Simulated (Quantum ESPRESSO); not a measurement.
# NaCrO2: parallel and opposed starts, part 2 of 3

Does NaCrO2 prefer parallel or opposed moments, or none?

Quantum ESPRESSO 7.5; WC with U = 3.5 eV on Cr d (ortho-atomic projectors); plane waves with GBRV 1.5 PBEsol potentials, no spin-orbit coupling.

So far, absolute magnetization (μB): step 2 (start 1: ferro +) 3.17.

### Step 3. Start 2: antiferro q=(1/2,1/2,1/2) +−

This order needs a doubled cell of 8 atoms. The wavevector q is in fractions of the reciprocal vectors of the crystal's primitive cell, as the cells of these inputs are built from it; moments change sign between cells as cos(2π q·R).

Contents of pw.in:

```
&CONTROL
  calculation = 'scf'
  prefix = 'pwscf'
  outdir = './tmp'
  pseudo_dir = './pseudo'
  disk_io = 'nowf'
/
&SYSTEM
  ibrav = 0
  celldm(1) = 8
  nat = 8
  ntyp = 4
  ecutwfc = 40
  ecutrho = 280
  nbnd = 53
  input_dft = 'wc'
  occupations = 'smearing'
  smearing = 'fd'
  degauss = 0.00734986
  nspin = 2
  starting_magnetization(1) = 0
  starting_magnetization(2) = 0.2143
  starting_magnetization(3) = -0.2143
  starting_magnetization(4) = 0
/
&ELECTRONS
  conv_thr = 1.6d-08
  electron_maxstep = 150
  mixing_beta = 0.3
/
ATOMIC_SPECIES
Na     22.9898 na_pbesol_v1.5.uspp.F.UPF
Cr1    51.9961 cr_pbesol_v1.5.uspp.F.UPF
Cr2    51.9961 cr_pbesol_v1.5.uspp.F.UPF
O      15.9990 o_pbesol_v1.2.uspp.F.UPF
CELL_PARAMETERS alat
   0.7064751470723    0.4078836163063    2.4822074192000
   0.0000000000000    0.4078836163063    2.4822074192000
   0.3532375735361   -0.2039418081768    2.4822074192000
ATOMIC_POSITIONS crystal
Na      0.7500000000    0.5000000000    0.5000000000
Na      0.2500000000    0.5000000000    0.5000000000
Cr1     0.0000000000    0.0000000000    0.0000000000
Cr2     0.5000000000    0.0000000000    0.0000000000
O       0.8664018600    0.2671962800    0.2671962800
O       0.3664018600    0.2671962800    0.2671962800
O       0.6335981400    0.7328037200    0.7328037200
O       0.1335981400    0.7328037200    0.7328037200
K_POINTS automatic
4 8 8 0 0 0
HUBBARD {ortho-atomic}
U Cr1-3d 3.5000
U Cr2-3d 3.5000
```

On the command line:

```
> OMP_NUM_THREADS=1 mpirun -n 4 pw.x -nk 4 -in pw.in > pw.out
```

Log:

```text
[banner, memory and clock lines left out]
Program PWSCF v.7.5 starts

     IMPORTANT: XC functional enforced from input :
     Exchange-correlation= WC
                           (   1   4  11   4   0   0   0)
     Any further DFT definition will be discarded
     Please, verify this is what you really want

     Message from routine setup:
     using ibrav=0 with symmetry is DISCOURAGED, use correct ibrav instead

     bravais-lattice index     =            0
     lattice parameter (alat)  =       8.0000  a.u.
     unit-cell volume          =     549.3289 (a.u.)^3
     number of atoms/cell      =            8
     number of atomic types    =            4
     number of electrons       =        70.00
     number of Kohn-Sham states=           53
     kinetic-energy cutoff     =      40.0000  Ry
     charge density cutoff     =     280.0000  Ry
     scf convergence threshold =      1.6E-08
     mixing beta               =       0.3000
     number of iterations used =            8  plain     mixing
     Exchange-correlation= WC
                           (   1   4  11   4   0   0   0)
     Hubbard projectors: ortho-atomic
     Hubbard parameters of DFT+U (Dudarev formulation) in eV:
     U(Cr1-3d) =  3.5000
     U(Cr2-3d) =  3.5000

     Internal variables: lda_plus_u =T, lda_plus_u_kind = 0

     Internal variables: orbital_resolved =F, hub_pot_fix =F, apply_U = F

     celldm(1)=   8.000000  celldm(2)=   0.000000  celldm(3)=   0.000000
     celldm(4)=   0.000000  celldm(5)=   0.000000  celldm(6)=   0.000000

     crystal axes: (cart. coord. in units of alat)
               a(1) = (   0.706475   0.407884   2.482207 )
               a(2) = (   0.000000   0.407884   2.482207 )
               a(3) = (   0.353238  -0.203942   2.482207 )

     reciprocal axes: (cart. coord. in units 2 pi/alat)
               b(1) = (  1.415478  0.817227 -0.134289 )
               b(2) = ( -1.415478  0.817227  0.268578 )
               b(3) = (  0.000000 -1.634453  0.268578 )

     PseudoPot. # 1 for Na read from file:
     na_pbesol_v1.5.uspp.F.UPF
     Pseudo is Ultrasoft, Zval =  9.0

     PseudoPot. # 2 for Cr read from file:
     cr_pbesol_v1.5.uspp.F.UPF
     Pseudo is Ultrasoft + core correction, Zval = 14.0

     PseudoPot. # 3 for Cr read from file:
     cr_pbesol_v1.5.uspp.F.UPF
     Pseudo is Ultrasoft + core correction, Zval = 14.0

     PseudoPot. # 4 for O  read from file:
     o_pbesol_v1.2.uspp.F.UPF
     Pseudo is Ultrasoft + core correction, Zval =  6.0

     atomic species   valence    mass     pseudopotential
     Na                9.00    22.98980     Na( 1.00)
     Cr1              14.00    51.99610     Cr( 1.00)
     Cr2              14.00    51.99610     Cr( 1.00)
     O                 6.00    15.99900     O ( 1.00)

     Starting magnetic structure
     atomic species   magnetization
     Na              0.000
     Cr1             0.214
     Cr2            -0.214
     O               0.000

     12 Sym. Ops., with inversion, found

   Cartesian axes

     site n.     atom                  positions (alat units)
         1        Na     tau(   1) = (   0.7064751   0.4078836   4.3438630  )
         2        Na     tau(   2) = (   0.3532376   0.2039418   3.1027593  )
         3        Cr1    tau(   3) = (   0.0000000   0.0000000   0.0000000  )
         4        Cr2    tau(   4) = (   0.3532376   0.2039418   1.2411037  )
         5        O      tau(   5) = (   0.7064751   0.4078836   3.4770623  )
         6        O      tau(   6) = (   0.3532376   0.2039418   2.2359586  )
         7        O      tau(   7) = (   0.7064751   0.4078836   5.2106637  )
         8        O      tau(   8) = (   0.3532376   0.2039418   3.9695600  )

     number of k points=    35  Fermi-Dirac smearing, width (Ry)=  0.0073
                       cart. coord. in units 2pi/alat
        k(    1) = (   0.0000000   0.0000000   0.0000000), wk =   0.0039062
        k(    2) = (   0.0000000  -0.2043066   0.0335723), wk =   0.0234375
        k(    3) = (   0.0000000  -0.4086133   0.0671445), wk =   0.0234375
        k(    4) = (   0.0000000  -0.6129199   0.1007168), wk =   0.0234375
        k(    5) = (   0.0000000   0.8172266  -0.1342891), wk =   0.0117188
        [... 30 further k-points ...]

     Dense  grid:    43335 G-vectors     FFT dimensions: ( 120, 108, 108)

     Smooth grid:    18781 G-vectors     FFT dimensions: (  90,  81,  81)

     Check: negative core charge=   -0.000007
     Generating pointlists ...
     new r_m :   0.2284 (alat units)  1.8269 (a.u.) for type    1
     new r_m :   0.1965 (alat units)  1.5723 (a.u.) for type    2
     new r_m :   0.1965 (alat units)  1.5723 (a.u.) for type    3
     new r_m :   0.1965 (alat units)  1.5723 (a.u.) for type    4

     Initial potential from superposition of free atoms

     starting charge      67.9871, renormalised to      70.0000

     negative rho (up, down):  1.025E-03 1.025E-03

     STARTING HUBBARD OCCUPATIONS:

     =================== HUBBARD OCCUPATIONS ===================
     ------------------------ ATOM    3 ------------------------
     Tr[ns(  3)] (up, down, total) =   3.40000  0.00000  3.40000
     Atomic magnetic moment for atom   3 =   3.40000
     [... lines left out ...]
     ------------------------ ATOM    4 ------------------------
     Tr[ns(  4)] (up, down, total) =   0.00000  3.40000  3.40000
     Atomic magnetic moment for atom   4 =  -3.40000
     [... lines left out ...]
     Number of occupied Hubbard levels =    6.8000

     Atomic wfc used for Hubbard projectors are orthogonalized

     Starting wfcs are   46 randomized atomic wfcs +    7 random wfcs

     Self-consistent Calculation

     iteration #  1     ecut=    40.00 Ry     beta= 0.30
     Davidson diagonalization with overlap
     ethr =  1.00E-02,  avg # of iterations =  6.0

     =================== HUBBARD OCCUPATIONS ===================
     ------------------------ ATOM    3 ------------------------
     Tr[ns(  3)] (up, down, total) =   3.44659  0.35789  3.80448
     Atomic magnetic moment for atom   3 =   3.08869
     [... lines left out ...]
     ------------------------ ATOM    4 ------------------------
     Tr[ns(  4)] (up, down, total) =   0.35789  3.44657  3.80446
     Atomic magnetic moment for atom   4 =  -3.08868
     [... lines left out ...]
     Number of occupied Hubbard levels =    7.6089

     negative rho (up, down):  1.338E-03 1.338E-03

     total energy              =    -670.71627923 Ry
     estimated scf accuracy    <       1.79310680 Ry

     total magnetization       =     0.00 Bohr mag/cell
     absolute magnetization    =     6.42 Bohr mag/cell

     iteration #  2     ecut=    40.00 Ry     beta= 0.30
     Davidson diagonalization with overlap
     ethr =  2.56E-03,  avg # of iterations =  2.0

     negative rho (up, down):  1.762E-03 1.762E-03

     total energy              =    -670.92967881 Ry
     estimated scf accuracy    <       0.24801144 Ry

     total magnetization       =    -0.00 Bohr mag/cell
     absolute magnetization    =     6.39 Bohr mag/cell

     [... further iterations left out ...]

     iteration # 12     ecut=    40.00 Ry     beta= 0.30
     Davidson diagonalization with overlap
     ethr =  1.04E-10,  avg # of iterations =  2.0

     negative rho (up, down):  3.941E-03 3.941E-03

     total energy              =    -670.95975615 Ry
     estimated scf accuracy    <       0.00000003 Ry

     total magnetization       =     0.00 Bohr mag/cell
     absolute magnetization    =     6.33 Bohr mag/cell

     iteration # 13     ecut=    40.00 Ry     beta= 0.30
     Davidson diagonalization with overlap
     ethr =  4.35E-11,  avg # of iterations =  2.0

     negative rho (up, down):  3.941E-03 3.941E-03

     Magnetic moment per site  (integrated on atomic sphere of radius R)
     atom   1 (R=0.228)  charge=  8.0028  magn=  0.0000
     atom   2 (R=0.228)  charge=  8.0028  magn=  0.0000
     atom   3 (R=0.197)  charge= 10.9791  magn=  2.5234
     atom   4 (R=0.197)  charge= 10.9791  magn= -2.5234
     atom   5 (R=0.197)  charge=  5.5647  magn=  0.0221
     atom   6 (R=0.197)  charge=  5.5647  magn= -0.0221
     atom   7 (R=0.197)  charge=  5.5647  magn= -0.0221
     atom   8 (R=0.197)  charge=  5.5647  magn=  0.0221

     End of self-consistent calculation

     =================== HUBBARD OCCUPATIONS ===================
     ------------------------ ATOM    3 ------------------------
     Tr[ns(  3)] (up, down, total) =   3.59907  0.56276  4.16184
     Atomic magnetic moment for atom   3 =   3.03631
     [... lines left out ...]
     ------------------------ ATOM    4 ------------------------
     Tr[ns(  4)] (up, down, total) =   0.56276  3.59908  4.16184
     Atomic magnetic moment for atom   4 =  -3.03631
     [... lines left out ...]
     Number of occupied Hubbard levels =    8.3237

     [... lines left out ...]
     the Fermi energy is    10.6778 ev

!    total energy              =    -670.95975633 Ry
     estimated scf accuracy    <          5.6E-09 Ry
     smearing contrib. (-TS)   =      -0.00000001 Ry
     internal energy E=F+TS    =    -670.95975632 Ry

     The total energy is F=E-TS. E is the sum of the following terms:
     one-electron contribution =    -328.25852060 Ry
     hartree contribution      =     198.08101818 Ry
     xc contribution           =    -102.82384213 Ry
     ewald contribution        =    -438.19725639 Ry
     Hubbard energy            =       0.23884461 Ry

     total magnetization       =    -0.00 Bohr mag/cell
     absolute magnetization    =     6.33 Bohr mag/cell

     convergence has been achieved in  13 iterations
```

It took 8.2 min on 4 MPI ranks of Arm Neoverse V2, shared host; peak memory 2.1 GiB; 33 min of CPU time.

Spin moment in the atom's sphere by atom:

```csv
atom,spin moment in the atom's sphere (μB)
Na1,0.00
Na2,0.00
Cr3,2.52
Cr4,-2.52
O5,0.02
O6,-0.02
O7,-0.02
O8,0.02
```

This step gave:

```yaml
smearing_term_ts: 1.19e-7 eV
magnetization: 0 μB
absolute_magnetization: 6.334 μB
final_state: antiferromagnetic
```

### Step 4. Start 3: antiferro q=(0,0,1/2) +−

The cell is doubled to 8 atoms to hold this order.

Contents of pw.in:

```
&CONTROL
  calculation = 'scf'
  prefix = 'pwscf'
  outdir = './tmp'
  pseudo_dir = './pseudo'
  disk_io = 'nowf'
/
&SYSTEM
  ibrav = 0
  celldm(1) = 8
  nat = 8
  ntyp = 4
  ecutwfc = 40
  ecutrho = 280
  nbnd = 53
  input_dft = 'wc'
  occupations = 'smearing'
  smearing = 'fd'
  degauss = 0.00734986
  nspin = 2
  starting_magnetization(1) = 0
  starting_magnetization(2) = 0.2143
  starting_magnetization(3) = -0.2143
  starting_magnetization(4) = 0
/
&ELECTRONS
  conv_thr = 1.6d-08
  electron_maxstep = 150
  mixing_beta = 0.3
/
ATOMIC_SPECIES
Na     22.9898 na_pbesol_v1.5.uspp.F.UPF
Cr1    51.9961 cr_pbesol_v1.5.uspp.F.UPF
Cr2    51.9961 cr_pbesol_v1.5.uspp.F.UPF
O      15.9990 o_pbesol_v1.2.uspp.F.UPF
CELL_PARAMETERS alat
   0.3532375735361    0.2039418081532    1.2411037096000
  -0.3532375735361    0.2039418081532    1.2411037096000
   0.0000000000000   -0.8157672326599    2.4822074192000
ATOMIC_POSITIONS crystal
Na      0.5000000000    0.5000000000    0.2500000000
Na      0.5000000000    0.5000000000    0.7500000000
Cr1     0.0000000000    0.0000000000    0.0000000000
Cr2     0.0000000000    0.0000000000    0.5000000000
O       0.2671962800    0.2671962800    0.1335981400
O       0.2671962800    0.2671962800    0.6335981400
O       0.7328037200    0.7328037200    0.3664018600
O       0.7328037200    0.7328037200    0.8664018600
K_POINTS automatic
8 8 4 0 0 0
HUBBARD {ortho-atomic}
U Cr1-3d 3.5000
U Cr2-3d 3.5000
```

Log:

```text
     [... lines left out ...]
Program PWSCF v.7.5 starts
     [... lines left out ...]
     number of atoms/cell      =            8
     [... lines left out ...]
     number of electrons       =        70.00
     number of Kohn-Sham states=           53
     kinetic-energy cutoff     =      40.0000  Ry
     charge density cutoff     =     280.0000  Ry
     scf convergence threshold =      1.6E-08
     [... lines left out ...]
      4 Sym. Ops., with inversion, found
     [... lines left out ...]
     number of k points=    78  Fermi-Dirac smearing, width (Ry)=  0.0073
     [... lines left out ...]
     iteration # 13     ecut=    40.00 Ry     beta= 0.30
     [... lines left out ...]
     Magnetic moment per site  (integrated on atomic sphere of radius R)
     atom   1 (R=0.228)  charge=  8.0026  magn=  0.0000
     atom   2 (R=0.228)  charge=  8.0026  magn=  0.0000
     atom   3 (R=0.197)  charge= 10.9749  magn=  2.4898
     atom   4 (R=0.197)  charge= 10.9749  magn= -2.4898
     atom   5 (R=0.197)  charge=  5.5651  magn= -0.0046
     atom   6 (R=0.197)  charge=  5.5651  magn=  0.0046
     atom   7 (R=0.197)  charge=  5.5651  magn=  0.0046
     atom   8 (R=0.197)  charge=  5.5651  magn= -0.0046
     [... lines left out ...]
     Tr[ns(  3)] (up, down, total) =   3.58193  0.58036  4.16229
     [... lines left out ...]
     Tr[ns(  4)] (up, down, total) =   0.58036  3.58193  4.16229
     [... lines left out ...]
     the Fermi energy is    10.5970 ev
!    total energy              =    -670.96092237 Ry
     estimated scf accuracy    <          3.9E-09 Ry
     smearing contrib. (-TS)   =      -0.00000000 Ry
     [... lines left out ...]
     total magnetization       =    -0.00 Bohr mag/cell
     absolute magnetization    =     6.32 Bohr mag/cell
     convergence has been achieved in  13 iterations
```

Elapsed: 4.9 min, on 4 MPI ranks; peak memory 1.2 GiB.

Spin moment in the atom's sphere by atom:

```csv
atom,spin moment in the atom's sphere (μB)
Na1,0.00
Na2,0.00
Cr3,2.49
Cr4,-2.49
O5,0.00
O6,0.00
O7,0.00
O8,0.00
```

This step gave:

| Property | Result |
| --- | --- |
| smearing term TS | 6.54e-8 eV |
| magnetization | 0 μB |
| absolute magnetization | 6.324 μB |
| final state | antiferromagnetic |

### Step 5. Run 4 (antiferro q=(0,1/2,1/2) +−)

The cell is doubled to 8 atoms to hold this order.

Contents of pw.in:

```
&CONTROL
  calculation = 'scf'
  prefix = 'pwscf'
  outdir = './tmp'
  pseudo_dir = './pseudo'
  disk_io = 'nowf'
/
&SYSTEM
  ibrav = 0
  celldm(1) = 8
  nat = 8
  ntyp = 4
  ecutwfc = 40
  ecutrho = 280
  nbnd = 53
  input_dft = 'wc'
  occupations = 'smearing'
  smearing = 'fd'
  degauss = 0.00734986
  nspin = 2
  starting_magnetization(1) = 0
  starting_magnetization(2) = 0.2143
  starting_magnetization(3) = -0.2143
  starting_magnetization(4) = 0
/
&ELECTRONS
  conv_thr = 1.6d-08
  electron_maxstep = 150
  mixing_beta = 0.3
/
ATOMIC_SPECIES
Na     22.9898 na_pbesol_v1.5.uspp.F.UPF
Cr1    51.9961 cr_pbesol_v1.5.uspp.F.UPF
Cr2    51.9961 cr_pbesol_v1.5.uspp.F.UPF
O      15.9990 o_pbesol_v1.2.uspp.F.UPF
CELL_PARAMETERS alat
   0.3532375735361    0.2039418081532    1.2411037096000
  -0.7064751470723    0.4078836163063    2.4822074192000
  -0.3532375735361   -0.2039418081768    2.4822074192000
ATOMIC_POSITIONS crystal
Na      0.5000000000    0.0000000000    0.5000000000
Na      0.5000000000    0.5000000000    0.5000000000
Cr1     0.0000000000    0.0000000000    0.0000000000
Cr2     0.0000000000    0.5000000000    0.0000000000
O       0.2671962800    0.0000000000    0.2671962800
O       0.2671962800    0.5000000000    0.2671962800
O       0.7328037200    0.0000000000    0.7328037200
O       0.7328037200    0.5000000000    0.7328037200
K_POINTS automatic
8 4 8 0 0 0
HUBBARD {ortho-atomic}
U Cr1-3d 3.5000
U Cr2-3d 3.5000
```

Log:

```text
     [... lines left out ...]
Program PWSCF v.7.5 starts
     [... lines left out ...]
     number of atoms/cell      =            8
     [... lines left out ...]
     number of electrons       =        70.00
     number of Kohn-Sham states=           53
     kinetic-energy cutoff     =      40.0000  Ry
     charge density cutoff     =     280.0000  Ry
     scf convergence threshold =      1.6E-08
     [... lines left out ...]
      4 Sym. Ops., with inversion, found
     [... lines left out ...]
     number of k points=    86  Fermi-Dirac smearing, width (Ry)=  0.0073
     [... lines left out ...]
     iteration # 13     ecut=    40.00 Ry     beta= 0.30
     [... lines left out ...]
     Magnetic moment per site  (integrated on atomic sphere of radius R)
     atom   1 (R=0.228)  charge=  8.0027  magn= -0.0022
     atom   2 (R=0.228)  charge=  8.0027  magn=  0.0022
     atom   3 (R=0.197)  charge= 10.9747  magn=  2.4896
     atom   4 (R=0.197)  charge= 10.9747  magn= -2.4896
     atom   5 (R=0.197)  charge=  5.5650  magn=  0.0046
     atom   6 (R=0.197)  charge=  5.5650  magn= -0.0046
     atom   7 (R=0.197)  charge=  5.5650  magn=  0.0046
     atom   8 (R=0.197)  charge=  5.5650  magn= -0.0046
     [... lines left out ...]
     Tr[ns(  3)] (up, down, total) =   3.58184  0.58038  4.16222
     [... lines left out ...]
     Tr[ns(  4)] (up, down, total) =   0.58038  3.58184  4.16222
     [... lines left out ...]
     the Fermi energy is    10.5868 ev
!    total energy              =    -670.96088030 Ry
     estimated scf accuracy    <          4.0E-09 Ry
     smearing contrib. (-TS)   =      -0.00000001 Ry
     [... lines left out ...]
     total magnetization       =     0.00 Bohr mag/cell
     absolute magnetization    =     6.33 Bohr mag/cell
     convergence has been achieved in  13 iterations
```

The job ended after 9.9 min (4 MPI ranks; peak memory 1.4 GiB).

Numbers from this step:

- smearing term TS: 8.19e-8 eV
- magnetization: 0 μB
- absolute magnetization: 6.327 μB
- final state: antiferromagnetic
- largest moment: 2.490 μB

(Continued in part 3 of 3.)

[Logs and program files are shortened in this print: banners, set-up blocks, solver, clock and traceback lines can be left out without a mark of their own.]

[Logs are printed without paths, hosts, clocks, repeated set-up lines and the standing remarks that a program may print on its own settings, such as how far it seeks lower states.]

[Hosts, paths, dates, database ids (printed as entryN), source tags and the programs' standing remarks are cut or masked in the printed files.]

[Where a cell is said to come from a database of computed structures, the database is the Materials Project.]
